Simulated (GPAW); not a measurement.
# Quasiparticle gap of AgBr (Fm-3m) in GPAW, part 2 of 2

How does a plane-wave GW calculation on AgBr (Fm-3m) run from the first input to the gap?

GPAW 26.7.0; PBE and many-body steps on it, plane waves. Known limits of the many-body steps: not at the basis limit; d shell near the gap, gap tends to lie low; no spin-orbit coupling.

So far. Step 3 (Bands along the symmetry lines): The gap is 0.655 eV, as in the run before at this level. Step 4 (Empty states on the mesh, 6×6×6 mesh, 258 bands): On this mesh the gap is 0.655 eV.

The database entry behind the starting cell differs from later determinations by our own check (about 0.6 % short of the room-temperature cell), so it need not match the best structure at ambient conditions.

## (5) Screening and self-energy, 6×6×6 mesh, 248 bands, screening to 175 eV

G0W0 replaces the xc potential by the self-energy, built once from these orbitals. Only a window of levels is corrected, while the sums run over the empty bands that the input names.

This step: G0W0 on PBE, plane waves, PAW.

run.py reads:

```python
import json
import numpy as np
from gpaw.mpi import world
from gpaw.response.g0w0 import G0W0

gw = G0W0('full.gpw',
    filename='gw',
    kpts=[0, 15],
    bands=(10, 14),
    ecut=175,
    nbands=248,
    integrate_gamma='WS',
    ppa=True)
gw.calculate()
res = {mode: {k: v for k, v in r.items() if k != 'sigma_eskwn'}
       for mode, r in gw.all_results.items()}

if world.rank == 0:
    with open('result.json', 'w') as f:
        json.dump(res, f, default=lambda x: x.tolist())
```

Command:

```sh
$ mpirun -n 4 gpaw python run.py
```

Numbers of over 12 decimals in the logs are rounded to 6 here.

The log of the run:

```text
Using integrator: PointIntegrator
FrequencyGridDescriptor(from 0.000+0.000j to 0.000+27.211j eV, 2 points)
Nonperiodic BCs:  [False False False]
Using integrator: PointIntegrator
FrequencyGridDescriptor(from 0.000+0.000j to 0.000+27.211j eV, 2 points)
Nonperiodic BCs:  [False False False]
  ___  _ _ _
 |   || | | |
 | | || | | |
 |__ ||_____|
 |___|

BZ k-points: Symmetries present (total): 48

  [... matrices ...]
216 k-points: 6 x 6 x 6 Monkhorst-Pack grid + [1/12,1/12,1/12]
16 k-points in the irreducible part of the Brillouin zone
       k-points in crystal coordinates                weights
   0:     0.00000000    0.00000000    0.00000000          1/216
   1:     0.16666667    0.16666667    0.00000000          6/216
   2:     0.16666667    0.16666667    0.16666667          8/216
   3:     0.33333333    0.16666667    0.16666667         12/216
   4:     0.33333333    0.33333333   -0.33333333         12/216
   5:     0.33333333    0.33333333    0.00000000          6/216
   6:     0.33333333    0.33333333    0.16666667         24/216
   7:     0.33333333    0.33333333    0.33333333          8/216
   8:     0.50000000    0.33333333   -0.33333333         24/216
   9:     0.50000000    0.33333333   -0.16666667         12/216
          ...
  15:     0.50000000    0.50000000    0.50000000          4/216

Distributing spins, k-points and bands (1 x 2 x 4) over 4 processes
Number of blocks: 1

Quasi particle states:
k-points (IBZ indices): [0, 15]
Band range: (10, 14)
  [... matrices ...]
Computational parameters:
Plane wave cut-off: 175 eV
Number of bands: 248
Coulomb cutoff: None
Broadening: 0.1 eV

fxc modes: GW
Kernel: RPA
Using Godby-Needs plasmon-pole approximation:
  Fitting energy: i*E0, E0 = 1.000 Hartree
Summing all q:

Calculating screened Coulomb potential
No Coulomb truncation
FrequencyGridDescriptor(from 0.000+0.000j to 0.000+27.211j eV, 2 points)
Removing empty qpoint cache files...

Calculating chi0 body with:
    Ground state adapter containing:
    Number of spins: 1
    Number of kpoints: 216
    Number of irreducible kpoints: 16
    Number of completely occupied states: 12
    Number of partially occupied states: 12
    Occupied states memory: 1.46484375 M / cpu

    Linear response parametrization:
    q_c: [1.3877787807814457e-17, 1.3877787807814457e-17, 1.3877787807814457e-17]
    Number of frequency points: 2
    Planewave cutoff: 175.0
    Number of bands: 248
    Number of planewaves: 259
    Broadening (eta): 1e-06
    comm.size: 4
    kncomm.size: 4
    blockcomm.size: 1

    Memory estimate of potentially large arrays:
        chi0_wGG: 2.047150 M / cpu
Integrating chi0 body.

Symmetries of q_c:
    Direct symmetries (Uq -> q): 48
    Indirect symmetries (TUq -> q): 0
In total 48 allowed symmetries.

  [... matrices ...]
16 groups of equivalent kpoints. 92.592593% reduction.

Integral kind: response function
Integrating chi0 head and wings.

Symmetries of q_c:
    Direct symmetries (Uq -> q): 48
    Indirect symmetries (TUq -> q): 0
In total 48 allowed symmetries.

  [... matrices ...]
16 groups of equivalent kpoints. 92.592593% reduction.

Integral kind: response function wings

Calculating chi0 body with:
    Ground state adapter containing:
    Number of spins: 1
    Number of kpoints: 216
    Number of irreducible kpoints: 16
    Number of completely occupied states: 12
    Number of partially occupied states: 12
[... the further q-points ...]

Results:
f:      Occupation numbers
eps:     KS-eigenvalues [eV]
vxc:     KS vxc [eV]
exx:     Exact exchange [eV]
sigma:   Self-energies [eV]
dsigma:  Self-energy derivatives
Z:       Renormalization factors
qp:      QP-energies [eV]

k-point 0 (0): (0.000, 0.000, 0.000)                GW
band       f     eps     vxc     exx   sigma  dsigma       Z      qp
                                                                   GW
  10   1.000   2.213 -16.235 -19.686   2.204  -0.239   0.807   1.206
  11   1.000   2.213 -16.235 -19.686   2.204  -0.239   0.807   1.206
  12   0.000   4.828 -12.694  -8.782  -3.608  -0.211   0.826   5.078
  13   0.000  14.096 -13.102  -8.186  -4.361  -0.275   0.784  14.531

k-point 1 (15): (0.500, 0.500, 0.500)                GW
band       f     eps     vxc     exx   sigma  dsigma       Z      qp
                                                                   GW
  10   1.000   4.173 -24.275 -28.441   3.363  -0.256   0.796   3.533
  11   1.000   4.173 -24.275 -28.441   3.363  -0.256   0.796   3.533
  12   0.000   7.885  -9.994  -6.010  -3.848  -0.191   0.840   8.000
  13   0.000  10.753 -16.333 -10.194  -5.095  -0.224   0.817  11.606
```

It took 5.1 min on 4 MPI ranks of Arm Neoverse V1, shared host; peak memory 1.5 GiB.

This step gave:

```
G0W0 gap on the points computed              : 1.545 eV
least direct G0W0 gap on the computed points : 3.872 eV
Z at the valence top                         : 0.7963
Z at the conduction bottom                   : 0.8257
starting gap on the mesh                     : 0.6548 eV
k of the valence top                         : 0.5, 0.5, 0.5
k of the conduction bottom                   : 0, 0, 0
```

The gap on the mesh goes from 0.65 eV to 1.55 eV, a correction of +0.89 eV.

Limits: finite bands, cutoff and mesh; d shell near the gap, gap tends to lie low; no spin-orbit coupling. v1 is the top filled band, c1 the lowest empty one. The levels before and after the correction (eV, zero at the valence-band top of each column):

```
           conduction bottom  valence top
Kohn-Sham               0.65         0.00
     G0W0               1.55         0.00
```

```
                         level  energy (eV)
Kohn-Sham              Γ v2-v1       -1.960
Kohn-Sham                 Γ c1        0.655
Kohn-Sham                 Γ c2        9.923
Kohn-Sham  (0.5 0.5 0.5) v2-v1        0.000
Kohn-Sham     (0.5 0.5 0.5) c1        3.713
Kohn-Sham     (0.5 0.5 0.5) c2        6.581
     G0W0              Γ v2-v1       -2.327
     G0W0                 Γ c1        1.545
     G0W0                 Γ c2       10.998
     G0W0  (0.5 0.5 0.5) v2-v1        0.000
     G0W0     (0.5 0.5 0.5) c1        4.468
     G0W0     (0.5 0.5 0.5) c2        8.073
```

## (6) Where the time went

Times are wall times on 4 MPI ranks of Arm Neoverse V1, shared host, good to a factor of about two.

```
                          step     time  share  memory (GiB)
                  ground state    5.7 s    2 %          0.61
bands along the symmetry lines    6.2 s    2 %          0.65
      empty states on the mesh    9.9 s    3 %           1.1
     screening and self-energy  5.1 min   93 %           1.5
```

## (7) Outcome

```json
{
  "PBE gap": "0.65 eV, indirect",
  "G0W0 gap on the mesh": "1.55 eV",
  "GW settings": "6×6×6 mesh, 248 bands, screening to 175 eV, Godby-Needs plasmon pole",
  "known limits": "not at the basis limit; d shell near the gap, gap tends to lie low; no spin-orbit coupling"
}
```

What this shows: G0W0 moves the gap on the mesh from 0.65 eV to 1.55 eV (+0.89 eV), with Z of 0.80 and 0.83 at the edges. Only 2 of the mesh's irreducible points were corrected, so a valley elsewhere could overtake. The dearest step here is «screening and self-energy». Bands and cutoff are finite, so the gap is not at the basis limit. The miss can reach some tenths of an eV and take either sign; the mesh is an error of its own. These stock PAW sets were not made for GW; the filled d or f shell of Br lies in the frozen core, which bears on start and correction. In the G0W0 run levels were corrected at 2 k points alone, so a gap called «on the mesh» is the least over those, and an edge elsewhere would be missed. A d shell, filled or nearly so, lies near the gap. One-shot GW converges very slowly in bands there, not always from below, and on a semilocal start the gap tends to come out low; starts rich in exact exchange can overshoot instead. The many-body steps are scalar-relativistic: spin-orbit coupling is not in them.

[Paths, hosts, dates, memory and timing lines, banners, echoed tables and standing remarks are left out of the program output.]

[Logs are printed without paths, hosts, clocks, repeated set-up lines and the standing remarks that a program may print on its own settings, such as how far it seeks lower states.]

[Runs of the session that timed out or met a known fault of the program may be left out.]

[Hosts, paths, dates, database ids (printed as entryN), source tags and the programs' standing remarks are cut or masked in the printed files.]
